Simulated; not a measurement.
# Collinear magnetic orders of BeCr2O4, part 3 of 3

A self-consistent run ends on one state, which hangs on the start. Several orders of BeCr2O4 are therefore started and their energies compared.

Plane-wave spin-polarised DFT; first run at PBEsol with U = 3.5 eV on Cr d; each input names its own settings.

So far, largest site moment (μB): step 2 (run 1 (ferro ++++++++)) 2.50; step 3 (start 2: antiferro +−+−−−++) 2.45; step 4 (run 3 (antiferro +−−++−+−)) 2.48; step 5 (order 4, typed as antiferro +−+−+−+−) 2.44.

In doubt: couplings from runs with rigid moments are approximate, which bears on exchange couplings and what follows from them.

## (6) Start 5: antiferro ++++−−−−

Level of this step: PBEsol with U = 3.5 eV on Cr d; plane-wave spin-polarised DFT, collinear, default PAW files, self-consistent single point.

The shells start from the occupation matrices of the lowest run so far, in the hope that the orders share one orbital state.

Contents of input.yaml:

```yaml
crystal:
  lattice:
    - [9.81139617, 0.0, 0.0]
    - [0.0, 5.7084067092, 0.0]
    - [0.0, 0.0, 4.542211792]
  atoms:
    - { symbol: Be, position: [0.09298666, 0.25, 0.43069202] }
    - { symbol: Be, position: [0.59298666, 0.25, 0.06930798] }
    - { symbol: Be, position: [0.90701334, 0.75, 0.56930798] }
    - { symbol: Be, position: [0.40701334, 0.75, 0.93069202] }
    - { symbol: Cr, position: [0.26972036, 0.25, 0.99740034], spin: 3.0 }
    - { symbol: Cr, position: [0.76972036, 0.25, 0.50259966], spin: 3.0 }
    - { symbol: Cr, position: [0.73027964, 0.75, 0.00259966], spin: 3.0 }
    - { symbol: Cr, position: [0.23027964, 0.75, 0.49740034], spin: 3.0 }
    - { symbol: Cr, position: [0.0, 0.0, 0.0], spin: -3.0 }
    - { symbol: Cr, position: [0.5, 0.5, 0.5], spin: -3.0 }
    - { symbol: Cr, position: [0.0, 0.5, 0.0], spin: -3.0 }
    - { symbol: Cr, position: [0.5, 0.0, 0.5], spin: -3.0 }
    - { symbol: O, position: [0.0923151, 0.25, 0.7774743] }
    - { symbol: O, position: [0.5923151, 0.25, 0.7225257] }
    - { symbol: O, position: [0.9076849, 0.75, 0.2225257] }
    - { symbol: O, position: [0.4076849, 0.75, 0.2774743] }
    - { symbol: O, position: [0.43963056, 0.25, 0.22962259] }
    - { symbol: O, position: [0.93963057, 0.25, 0.27037741] }
    - { symbol: O, position: [0.56036943, 0.75, 0.7703774] }
    - { symbol: O, position: [0.06036943, 0.75, 0.7296226] }
    - { symbol: O, position: [0.16338304, 0.47691595, 0.26033226] }
    - { symbol: O, position: [0.66338304, 0.02308405, 0.23966774] }
    - { symbol: O, position: [0.83661696, 0.97691596, 0.73966774] }
    - { symbol: O, position: [0.33661696, 0.52308405, 0.76033226] }
    - { symbol: O, position: [0.83661696, 0.52308405, 0.73966774] }
    - { symbol: O, position: [0.33661696, 0.97691596, 0.76033226] }
    - { symbol: O, position: [0.16338304, 0.02308405, 0.26033226] }
    - { symbol: O, position: [0.66338304, 0.47691595, 0.23966774] }
magnetization:
  spin_polarized: true
kpoints:
  mp_grid: { grid: [4, 4, 6] }
hamiltonian:
  xc: pbesol
  hubbard:
    occupation_matrices:
      a4_more:
        matrix:
          - [0.9873, -0.0139, 0.0, 0.011, 0.0]
          - [-0.0139, 0.5974, 0.0, 0.314, 0.0]
          - [0.0, 0.0, 0.5488, 0.0, -0.2937]
          - [0.011, 0.314, 0.0, 0.7295, 0.0]
          - [0.0, 0.0, -0.2937, 0.0, 0.7854]
      a4_less:
        matrix:
          - [0.0663, 0.0052, 0.0, -0.0033, 0.0]
          - [0.0052, 0.1629, 0.0, -0.0724, 0.0]
          - [0.0, 0.0, 0.1638, 0.0, 0.0671]
          - [-0.0033, -0.0724, 0.0, 0.132, 0.0]
          - [0.0, 0.0, 0.0671, 0.0, 0.1209]
      a5_more:
        matrix:
          - [0.9873, 0.0139, 0.0, 0.011, 0.0]
          - [0.0139, 0.5974, 0.0, -0.314, 0.0]
          - [0.0, 0.0, 0.5488, 0.0, 0.2937]
          - [0.011, -0.314, 0.0, 0.7295, 0.0]
          - [0.0, 0.0, 0.2937, 0.0, 0.7854]
      a5_less:
        matrix:
          - [0.0663, -0.0052, 0.0, -0.0033, 0.0]
          - [-0.0052, 0.1629, 0.0, 0.0724, 0.0]
          - [0.0, 0.0, 0.1638, 0.0, -0.0671]
          - [-0.0033, 0.0724, 0.0, 0.132, 0.0]
          - [0.0, 0.0, -0.0671, 0.0, 0.1209]
      a6_more:
        matrix:
          - [0.9873, -0.0139, 0.0, 0.011, 0.0]
          - [-0.0139, 0.5974, 0.0, 0.314, 0.0]
          - [0.0, 0.0, 0.5488, 0.0, -0.2937]
          - [0.011, 0.314, 0.0, 0.7295, 0.0]
          - [0.0, 0.0, -0.2937, 0.0, 0.7854]
      a6_less:
        matrix:
          - [0.0663, 0.0052, 0.0, -0.0033, 0.0]
          - [0.0052, 0.1629, 0.0, -0.0724, 0.0]
          - [0.0, 0.0, 0.1638, 0.0, 0.0671]
          - [-0.0033, -0.0724, 0.0, 0.132, 0.0]
          - [0.0, 0.0, 0.0671, 0.0, 0.1209]
      a7_more:
        matrix:
          - [0.9873, 0.0139, 0.0, 0.011, 0.0]
          - [0.0139, 0.5974, 0.0, -0.314, 0.0]
          - [0.0, 0.0, 0.5488, 0.0, 0.2937]
          - [0.011, -0.314, 0.0, 0.7295, 0.0]
          - [0.0, 0.0, 0.2937, 0.0, 0.7854]
      a7_less:
        matrix:
          - [0.0663, -0.0052, 0.0, -0.0033, 0.0]
          - [-0.0052, 0.1629, 0.0, 0.0724, 0.0]
          - [0.0, 0.0, 0.1638, 0.0, -0.0671]
          - [-0.0033, 0.0724, 0.0, 0.132, 0.0]
          - [0.0, 0.0, -0.0671, 0.0, 0.1209]
      a8_more:
        matrix:
          - [0.9861, 0.0006, 0.0402, 0.0027, 0.0289]
          - [0.0006, 0.5575, -0.0101, 0.2915, -0.0277]
          - [0.0402, -0.0101, 0.5524, -0.0221, -0.2971]
          - [0.0027, 0.2915, -0.0221, 0.7885, -0.0002]
          - [0.0289, -0.0277, -0.2971, -0.0002, 0.7822]
      a8_less:
        matrix:
          - [0.0806, -0.002, -0.0126, 0.0034, -0.0092]
          - [-0.002, 0.1794, 0.0065, -0.0733, 0.0038]
          - [-0.0126, 0.0065, 0.1864, 0.0088, 0.072]
          - [0.0034, -0.0733, 0.0088, 0.1328, 0.0036]
          - [-0.0092, 0.0038, 0.072, 0.0036, 0.1267]
      a9_more:
        matrix:
          - [0.9861, -0.0006, 0.0402, 0.0027, -0.0289]
          - [-0.0006, 0.5575, 0.0101, -0.2915, -0.0277]
          - [0.0402, 0.0101, 0.5524, -0.0221, 0.2971]
          - [0.0027, -0.2915, -0.0221, 0.7885, 0.0002]
          - [-0.0289, -0.0277, 0.2971, 0.0002, 0.7822]
      a9_less:
        matrix:
          - [0.0806, 0.002, -0.0126, 0.0034, 0.0092]
          - [0.002, 0.1794, -0.0065, 0.0733, 0.0038]
          - [-0.0126, -0.0065, 0.1864, 0.0088, -0.072]
          - [0.0034, 0.0733, 0.0088, 0.1328, -0.0036]
          - [0.0092, 0.0038, -0.072, -0.0036, 0.1267]
      a10_more:
        matrix:
          - [0.9861, 0.0006, -0.0402, 0.0027, -0.0289]
          - [0.0006, 0.5575, 0.0101, 0.2915, 0.0277]
          - [-0.0402, 0.0101, 0.5524, 0.0221, -0.2971]
          - [0.0027, 0.2915, 0.0221, 0.7885, 0.0002]
          - [-0.0289, 0.0277, -0.2971, 0.0002, 0.7822]
      a10_less:
        matrix:
          - [0.0806, -0.002, 0.0126, 0.0034, 0.0092]
          - [-0.002, 0.1794, -0.0065, -0.0733, -0.0038]
          - [0.0126, -0.0065, 0.1864, -0.0088, 0.072]
          - [0.0034, -0.0733, -0.0088, 0.1328, -0.0036]
          - [0.0092, -0.0038, 0.072, -0.0036, 0.1267]
      a11_more:
        matrix:
          - [0.9861, -0.0006, -0.0402, 0.0027, 0.0289]
          - [-0.0006, 0.5575, -0.0101, -0.2915, 0.0277]
          - [-0.0402, -0.0101, 0.5524, 0.0221, 0.2971]
          - [0.0027, -0.2915, 0.0221, 0.7885, -0.0002]
          - [0.0289, 0.0277, 0.2971, -0.0002, 0.7822]
      a11_less:
        matrix:
          - [0.0806, 0.002, 0.0126, 0.0034, -0.0092]
          - [0.002, 0.1794, 0.0065, 0.0733, -0.0038]
          - [0.0126, 0.0065, 0.1864, -0.0088, -0.072]
          - [0.0034, 0.0733, -0.0088, 0.1328, 0.0036]
          - [-0.0092, -0.0038, -0.072, 0.0036, 0.1267]
    sites:
      - { site: 4, l: d, u_eff: 3.5, starting_ns: [{ spin: up, occupation_matrix: a4_more }, { spin: down, occupation_matrix: a4_less }] }
      - { site: 5, l: d, u_eff: 3.5, starting_ns: [{ spin: up, occupation_matrix: a5_more }, { spin: down, occupation_matrix: a5_less }] }
      - { site: 6, l: d, u_eff: 3.5, starting_ns: [{ spin: up, occupation_matrix: a6_more }, { spin: down, occupation_matrix: a6_less }] }
      - { site: 7, l: d, u_eff: 3.5, starting_ns: [{ spin: up, occupation_matrix: a7_more }, { spin: down, occupation_matrix: a7_less }] }
      - { site: 8, l: d, u_eff: 3.5, starting_ns: [{ spin: up, occupation_matrix: a8_less }, { spin: down, occupation_matrix: a8_more }] }
      - { site: 9, l: d, u_eff: 3.5, starting_ns: [{ spin: up, occupation_matrix: a9_less }, { spin: down, occupation_matrix: a9_more }] }
      - { site: 10, l: d, u_eff: 3.5, starting_ns: [{ spin: up, occupation_matrix: a10_less }, { spin: down, occupation_matrix: a10_more }] }
      - { site: 11, l: d, u_eff: 3.5, starting_ns: [{ spin: up, occupation_matrix: a11_less }, { spin: down, occupation_matrix: a11_more }] }
    projectors: ortho-atomic
scf:
  occupations: { method: fermi_dirac, width: 0.02 }
  lower_state_search: "off"
checkpoint:
  write: ground.run
  compress: false
  write_wavefunctions: false
  write_every: 100000
```

Command:

```bash
dft run input.yaml --threads 32 --pin off --max-ram 92160MiB --backend cuda --events-out ev --progress --plain --runs-dir out --max-vram 78GiB
```

Numbers of over 12 decimals in the logs are rounded to 6 here.

Output:

```text
[...]
GPU FFT provider: cuFFT
GPU libraries: cuBLAS 13.8.1, cuFFT 12.4.0, cuSOLVER 12.3.2
[...]
Crystal: 28 atoms, lattice volume = 254.398 Å³
Basis set: ecut = 420 eV, 4977 PW (Γ)
Bands: 148, of which v1, the nominal top of the filled ones, is band 108 counted from 1 (107 counted from 0)
Symmetry: 8 space group operations
[...]
k-points: 36 of 96
[...]
Free energy (F): -36133.521291 eV
[...]
Internal energy: -36133.521291 eV  (E = F + TS)
E sigma→0 (E₀):  -36133.521291 eV
Fermi energy:    11.089848 eV
[...]
--- Specified on-site occupations, and those of the state reported ---
  electrons in the specified blocks: 34.6676 specified, 34.6595 found
[...]
and 8 further, of a largest change up to 0.0171
Occupation matrices written to <dir>
[key lines of the parts left out:]
SCF converged after 14 iterations
Magnetization: 0.0000 μB (108.0000 up, 108.0000 down)
```

The job ended after 4.9 s (1 × NVIDIA GB200 with 32 threads of Arm Neoverse V2, shared host; peak memory 1.5 GiB; 58 s of CPU time).

The run ends antiferromagnetic, with moments up to 2.44 μB, 8.76 meV an atom above the first run in free energy.

## (7) Ranking

Lowest of the starts tried; no proof of the ground state. Ranking, by row:

```csv
typed order,final state,order kept,energy over the lowest (meV an atom),energy (meV a magnetic atom),largest moment (μB),net moment (μB a cell),atoms
ferro ++++++++,ferromagnetic,yes,0,0,2.499,24,28
antiferro +-+---++,antiferromagnetic,yes,3.356,11.75,2.446,0,28
antiferro +--++-+-,antiferromagnetic,yes,4.231,14.81,2.477,0,28
antiferro ++++----,antiferromagnetic,yes,8.764,30.67,2.445,0,28
antiferro +-+-+-+-,antiferromagnetic,yes,10.4,36.4,2.439,0,28
```

## (8) Check by the couplings

Couplings from a run on the lowest state (rigid moments), the nearest shells, then any above a tenth of the largest J:

```csv
pair,distance (Å),mean J (meV),range within the shell (meV)
Cr–Cr,2.85,-6.26,0
Cr–Cr,3.01,1.53,0
Cr–Cr,3.50,3.51,0
Cr–Cr,3.51,2.96,0
Cr–Cr,3.67,2.57,0
Cr–Cr,4.54,-0.0268,0.13
Cr–Cr,5.03,-0.0162,0
Cr–Cr,5.34,0.0187,0.28
```

With E = −Σ J e·e over ordered pairs, summed pair by pair out to 5.42 Å, the orders cost (meV a magnetic atom):

```csv
typed order,self-consistent,from the couplings
ferro ++++++++,0.0,0.0
antiferro +-+---++,11.7,13.7
antiferro +--++-+-,14.8,15.5
antiferro ++++----,30.7,32.0
antiferro +-+-+-+-,36.4,36.1
```

## (9) Results

* lowest state found: ferromagnetic (typed ferro ++++++++)
* largest site moment in that state: 2.50 μB
* net moment a cell in that state: 24 μB
* next state: antiferromagnetic, 11.7 meV a magnetic atom higher

**Reading.** Of the runs that finished, the ferromagnetic state from the start «ferro ++++++++» lies lowest, with moments up to 2.50 μB, 12 meV a magnetic atom below the next, an antiferromagnetic state. The moments on Cr change by no more than 3 % between the orders, so they keep their size. A coupling run on the lowest state with moments reads a negative rotation (-78 meV a cell at q = (-0.50, 0.00, -0.50) of its cell, a point of a coarse mesh), so another order, collinear or not, may lie lower; for orders in the ranking the self-consistent energies outweigh this reading. The couplings rank the orders as the self-consistent runs do; the largest miss is 1.93 meV, on an order at 11.7 meV.

What this leaves open: Only 5 distinct end states were reached, which is no proof of the ground state: further patterns and wavevectors are not in the ranking. The cell is a computed entry of a database, at its computed volume; whether it is the phase that this substance takes at low temperature was not checked, so the results belong to this structure alone.

[Logs and program files are shortened in this print: banners, set-up blocks, solver, clock and traceback lines can be left out without a mark of their own.]

[Logs are printed without paths, hosts, clocks, repeated set-up lines and the standing remarks that a program may print on its own settings, such as how far it seeks lower states.]

[Hosts, paths, dates, database ids (printed as entryN), source tags and the programs' standing remarks are cut or masked in the printed files.]

[Where a cell is said to come from a database of computed structures, the database is the Materials Project.]
